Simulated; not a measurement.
# Bands by layer and vacuum level of monolayer T-PbI2, part 2 of 2

Aim: the bands that angle-resolved photoemission would see on monolayer T-PbI2, and the vacuum level. Spin–orbit coupling is left out of the bands unless a step names it.

DFT, PBEsol, plane-wave PAW, scalar-relativistic; PAW set soft_1.

So far, gap on the k-mesh (eV): step 2 (relaxing the atoms) 2.45.

### 3. Bands by layer (continued)

Peaks of A(k,E) at the labelled points: for each region the eleven nearest the zero at most, each over 6 % of that point's highest, and the highest may be left out; weight and spread sum the levels within three half widths or 0.3 eV, so near peaks share levels. Peaks of the spectral function, the first 40 of 60 rows:

```
point  weight on  E (eV)  A (1/eV)  weight near the peak  rms spread of levels (eV)
    K      total   -2.53     6.778                     3                      0.128
    K      total   -2.27     4.006                     3                      0.128
    K      total   -0.93     6.405                     2                          0
    K      total   -0.09     3.268                     1                          0
    K      total    4.05     6.424                     2                          0
    K      total    4.63     3.349                     1                          0
    K        top   -2.53     1.751                 0.838                      0.133
    K        top   -2.27     1.264                 0.838                      0.133
    K        top   -0.93     2.113                  0.66                          0
    K        top   -0.09     1.207                 0.371                          0
    K        top    4.05     1.228                 0.381                          0
    K        top    4.63     0.799                 0.241                          0
    K     middle   -2.53     1.346                 0.457                      0.076
    K     middle   -0.93     0.528                 0.164                          0
    K     middle   -0.09      0.32                 0.098                          0
    K     middle    4.05     2.485                 0.783                          0
    K     middle    4.63     0.367                 0.093                          0
    Γ      total   -1.05     4.656                     3                      0.105
    Γ      total   -0.83     7.864                     5                      0.182
    Γ      total   -0.59      7.91                     5                      0.177
    Γ      total   -0.39      4.85                     3                      0.098
    Γ      total    2.45     3.269                     1                          0
    Γ      total    3.49     6.358                     2                          0
    Γ      total    5.73     3.476                     1                          0
    Γ        top   -1.03     1.427                 0.954                      0.103
    Γ        top   -0.83     2.592                 1.679                      0.179
    Γ        top   -0.59     2.758                 1.624                      0.167
    Γ        top    2.45     0.664                 0.204                          0
    Γ        top    3.47     0.791                 0.247                          0
    Γ        top    5.73     1.145                  0.33                          0
    Γ     middle   -1.05     0.403                 0.253                      0.107
    Γ     middle   -0.83     0.633                  0.35                      0.176
    Γ     middle   -0.57     0.496                 0.435                      0.205
    Γ     middle   -0.37     0.641                 0.271                        0.1
    Γ     middle    2.45     0.422                 0.124                          0
    Γ     middle    3.49     2.796                 0.885                          0
    Γ     middle    5.73     0.199                 0.058                          0
    M      total   -2.95     3.248                     1                          0
    M      total   -1.79     6.094                     2                      0.025
    M      total   -0.85     4.395                     3                      0.122
```

The DOS has structure finer than the step of the table below, so its rows give means over 1 eV, whole bins alone (the curve runs from -17.7 to 7.42 eV). Peaks (eV: height): total -15.8: 42.9, -11.2: 8.99, -0.9: 8.90, 3.7: 6.45; I 5p -2.2: 3.75, -1.8: 4.89, -0.9: 8.69, -0.2: 3.51; I 5s -11.2: 8.42; Pb 6s -7.2: 3.33, -0.2: 0.565; Pb 6p -2.2: 1.39, -1.8: 1.31, 3.7: 4.46, 4.0: 3.78.

Table of DOS by E, zero at the valence-band maximum; means over each step; values in states/eV/cell:

```
E (eV)    total     I 5p     I 5s    Pb 6s    Pb 6p    Pb 5d
   -17        0        0        0        0        0        0
   -16     9.95   0.0155   0.0210   1.1e-4  0.00138     9.91
   -15   0.0496   4.6e-5   2.9e-5        0   4.8e-6   0.0495
   -14        0        0        0        0        0        0
   -13        0        0        0        0        0        0
   -12    0.897  0.00946    0.755   0.0822   0.0497   6.5e-4
   -11     3.10  0.00522     2.86   0.0342    0.183   0.0214
   -10        0        0        0        0        0        0
    -9        0        0        0        0        0        0
    -8  0.00416   6.1e-4   4.2e-5  0.00350        0        0
    -7     1.97    0.281    0.135     1.55   4.8e-4   3.5e-4
    -6   0.0271  0.00392  0.00422   0.0189   6.7e-6        0
    -5        0        0        0        0        0        0
    -4        0        0        0        0        0        0
    -3     1.25    0.821   0.0180   8.5e-4    0.398   5.9e-4
    -2     3.52     2.62   0.0359   0.0132    0.820  0.00200
    -1     5.21     4.92   0.0108   0.0333    0.206   0.0118
     0     2.02     1.74  0.00110    0.257   0.0105  0.00126
     1        0        0        0        0        0        0
     2   0.0382  0.00163  0.00383        0   0.0312        0
     3     1.10    0.185   0.0571   9.3e-5    0.804        0
     4     4.59     1.18   0.0881   2.5e-4     2.99   1.5e-4
     5    0.298   0.0853  0.00134   1.3e-5    0.164        0
     6     2.27  0.00984   3.7e-4   3.4e-4  0.00917        0
```

Simulated valence spectra by photon energy, shown to 13 eV, since a deeper line would dwarf them at some energies; the 100 % can be that line's tail at the edge; this run's widths, added to any smearing of the DOS itself: Gaussian 0.45 eV, Lorentzian 0.2 eV plus 0.05 an eV of depth. The intensity by binding energy, zero at the valence-band maximum; values in % of the maximum within 13 eV:

```
binding energy (eV)  21.2 eV  100 eV  1486.7 eV  8047.8 eV
               -1.0     2.37    2.13       2.91       2.76
               -0.5     7.38    4.19       8.21       7.95
                0.0     39.3    16.9       41.9       41.2
                0.5     72.8    29.5       74.3       67.9
                1.0     93.6    37.2       93.3       83.3
                1.5     55.0    23.1       54.3       51.6
                2.0     53.9    23.4       52.8       52.2
                2.5     36.5    17.0       35.8       36.5
                3.0     17.8    9.56       18.0       18.6
                3.5     4.35    4.16       5.26       5.42
                4.0     1.92    3.41       3.09       3.25
                4.5     1.23    3.43       2.62       2.88
                5.0    0.946    3.72       2.63       3.12
                5.5    0.899    4.31       3.11       4.10
                6.0     1.28    5.80       4.92       7.55
                6.5     3.29    11.0       12.3       21.8
                7.0     6.18    16.7       21.9       40.5
                7.5     3.75    12.1       13.9       24.9
                8.0     1.15    8.37       6.18       9.28
                8.5    0.542    8.61       4.99       6.49
                9.0    0.347    10.2       5.45       6.77
                9.5    0.254    13.2       7.00       8.85
               10.0    0.200    19.3       10.7       14.4
               10.5        -    36.8       22.0       32.2
               11.0        -    83.1       53.0       82.0
               11.5        -    92.6       59.1       91.1
               12.0        -    56.6       33.0       47.0
               12.5        -    41.4       20.1       23.4
```

Maxima picked by a test of local sharpness, so broad peaks and shoulders can be missing; peaks within 0.45 eV of a curve's cut are left out. Valence peaks, by row:

```
photon energy (eV)  binding energy (eV)  height (% of the maximum within 13 eV)  main shell  its share (%)
              21.2                7.052                                   6.277        I 5p          64.43
              21.2                1.802                                   57.18        I 5p           88.5
              21.2               0.8524                                     100        I 5p          98.35
               100                 15.8                                    1084       Pb 5d          99.88
               100                 11.3                                     100        I 5s          81.08
               100                7.052                                   16.82       Pb 6s          41.82
               100                1.802                                   24.45        I 5p          71.53
               100               0.8524                                   39.58        I 5p          85.87
              1487                 15.8                                   409.2       Pb 5d          99.73
              1487                 11.3                                   64.34        I 5s          86.64
              1487                7.052                                   22.14       Pb 6s          61.69
              1487                1.802                                   56.08        I 5p          88.41
              1487               0.8524                                     100        I 5p          96.36
              8048                 15.8                                   297.8       Pb 5d          99.43
              8048                 11.3                                     100        I 5s          91.31
              8048                7.052                                   41.05       Pb 6s          77.01
              8048                1.802                                   54.83        I 5p          78.03
              8048               0.8524                                   88.73        I 5p          93.71
```

From the valence-band maximum. The planar mean, electrostatic potential by z:

```
z (Å)  planar mean, electrostatic potential (eV)
  0.0                                       6.33
  0.5                                       6.33
  1.0                                       6.33
  1.5                                       6.33
  2.0                                       6.33
  2.5                                       6.33
  3.0                                       6.33
  3.5                                       6.33
  4.0                                       6.33
  4.5                                       6.32
  5.0                                       6.31
  5.5                                       6.22
  6.0                                       5.82
  6.5                                       3.98
  7.0                                      -1.13
  7.5                                      -2.31
  8.0                                      -2.57
  8.5                                     -0.901
  9.0                                      -3.93
  9.5                                      -4.49
 10.0                                      -2.09
 10.5                                      -1.75
 11.0                                      -2.57
 11.5                                      -1.95
 12.0                                       1.94
 12.5                                       5.40
 13.0                                       6.13
 13.5                                       6.29
 14.0                                       6.32
 14.5                                       6.33
 15.0                                       6.33
 15.5                                       6.33
 16.0                                       6.33
 16.5                                       6.33
 17.0                                       6.33
 17.5                                       6.33
 18.0                                       6.33
 18.5                                       6.33
```

Sums over each group's atoms; left-over states aren't shared out by site. Site centres, by row:

```
  group  element  shell  occupied states  centre of occupied part (eV)  centre up to the window's top (eV)
layer 1        I     5s            1.919                        -11.03                              -10.48
layer 1        I     5p            5.209                        -1.395                             -0.7255
layer 2       Pb     6s            1.992                        -6.276                              -6.267
layer 2       Pb     6p            1.669                        -3.375                               1.746
layer 2       Pb     5d            9.999                        -15.75                              -15.75
layer 3        I     5s            1.919                        -11.03                              -10.48
layer 3        I     5p            5.209                        -1.395                             -0.7255
```

Recipe: projected DOS times atomic cross section and asymmetry factor (linear light, 10° from the polarisation), occupied states only, Fermi edge at 77 K, a Lorentzian width of 0.2 eV growing by 0.05 eV per eV of binding energy, and a resolution of 0.45 eV. Each atom is damped by exp[−depth/(λ cos θ)], θ = 60° from the normal, λ from the universal curve. Curves are cut 10 eV under the photon energy, above any shell that the free atom's threshold puts out of reach, or at the lower edge of the window: 10.2 eV at 21.2 eV, 17.7 eV at 100 eV, 17.7 eV at 1486.7 eV and 17.7 eV at 8047.8 eV. Matrix elements of the solid and inelastic losses aren't modelled, nor non-dipole terms, which matter above 3 keV.

How the area divides among the shells (%):

```
shell  21.2 eV  100 eV  1486.7 eV  8047.8 eV
 I 5s      0.0     6.5        9.2       17.1
 I 5p     92.1     3.1       18.1       17.7
Pb 6s      1.7     0.6        2.3        6.0
Pb 6p      6.2     0.4        1.0        2.3
Pb 5d      0.0    89.4       69.4       56.9
```

Cross sections used, in Mb an electron:

```
shell  21.2 eV  100 eV  1486.7 eV  8047.8 eV
 I 5s        -   0.046     9.6e-4     3.8e-5
 I 5p      1.9   0.024     7.5e-4     1.8e-5
Pb 6s     0.31   0.014     4.9e-4     2.6e-5
Pb 6p     0.99   0.014     2.8e-4     1.3e-5
Pb 5d        -    0.35     0.0037     6.5e-5
```

Regions along c: top from 10.7 to 15.2 Å, middle from 8.7 to 9.9 Å.

States with weight above 0.08 nearest the zero at K of the zone, within the window kept, -6.8 to 5.8 eV (levels that the program groups as degenerate share a row):

```
E (eV)  weight, total  weight, top  weight, middle
 -2.54           2.00         0.51            0.42
 -2.26           1.00         0.33            0.04
 -0.92           2.00         0.66            0.16
 -0.10           1.00         0.37            0.10
  4.04           2.00         0.38            0.78
  4.64           1.00         0.24            0.09
```

States with weight above 0.08 nearest the zero at Γ of the zone, within the window kept, -6.8 to 5.8 eV (levels that the program groups as degenerate share a row):

```
E (eV)  weight, total  weight, top  weight, middle
 -6.57           1.00         0.14            0.43
 -1.06           1.00         0.29            0.09
 -0.84           2.00         0.66            0.16
 -0.58           2.00         0.72            0.10
 -0.38           1.00         0.24            0.17
  2.45           1.00         0.20            0.12
  3.48           2.00         0.25            0.89
  5.74           1.00         0.33            0.06
```

States with weight above 0.08 nearest the zero at M of the zone, within the window kept, -6.8 to 5.8 eV (levels that the program groups as degenerate share a row):

```
E (eV)  weight, total  weight, top  weight, middle
 -2.96           1.00         0.27            0.16
 -1.81           1.00         0.28            0.16
 -1.76           1.00         0.28            0.15
 -0.87           1.00         0.33            0.08
 -0.69           1.00         0.38            0.02
 -0.58           1.00         0.31            0.14
  3.28           1.00         0.21            0.19
  4.19           1.00         0.18            0.46
  4.38           1.00         0.24            0.23
  5.63           1.00         0.27            0.21
```

The largest force component on a free atom is 0.052 eV/Å, a little over the usual target of 0.03 eV/Å.

### 4. Results

```yaml
ionisation_potential: 6.33 eV
electron_affinity_kohn_sham: 3.91 eV
```

The valence top of monolayer T-PbI2 lies 6.33 eV below the vacuum and the lowest empty level 3.91 eV. The gap on the path is indirect, from a point between K and Γ to Γ. At 21.2 eV the valence spectrum has its highest listed peaks within 9.75 eV at 0.9 eV (I 5p) and 1.8 eV (I 5p). At 1486.7 eV the valence spectrum has its highest listed peaks within 13 eV at 0.9 eV (I 5p), 1.8 eV (I 5p) and 11.3 eV (I 5s), and the deeper Pb 5d line at 15.8 eV is higher still (without the spin–orbit splitting that a measurement shows). The shell named is the one with most of the intensity, cross sections included, not always the one with most states there. The in-plane lattice is the parent's, not this functional's own, and band edges are sensitive to such strain. Where the k-mesh misses a band edge that the path finds, ionisation potential and affinity are moved to the path's edges (step: bands). Semilocal functionals put filled localised shells such as Pb 5d too near the top of the filled states. Spin–orbit coupling is left out, which matters for the heavy atoms here. The affinity uses the Kohn–Sham gap, which is too small, so the true affinity is lower and the true ionisation potential usually higher.

What the underlying runs cost (PbI2, 3 atoms, k-mesh 6×6×1, cutoff 420 eV), all on 4 threads of Arm Neoverse V2, shared host:

| run | level | wall time |
| --- | --- | --- |
| relaxation of atoms | PBEsol+D3(BJ) | 2.2 s |
| SCF, states at listed k-points and DOS | PBEsol | 6.2 s |

[Logs are printed without paths, hosts, clocks, repeated set-up lines and the standing remarks that a program may print on its own settings, such as how far it seeks lower states.]

[Hosts, paths, dates, database ids (printed as entryN), source tags and the programs' standing remarks are cut or masked in the printed files.]

[Maps of the electrostatic potential energy from the program leave out the sawtooth potential of an applied field or a dipole correction, so their vacuum need not be flat; work functions include it.]
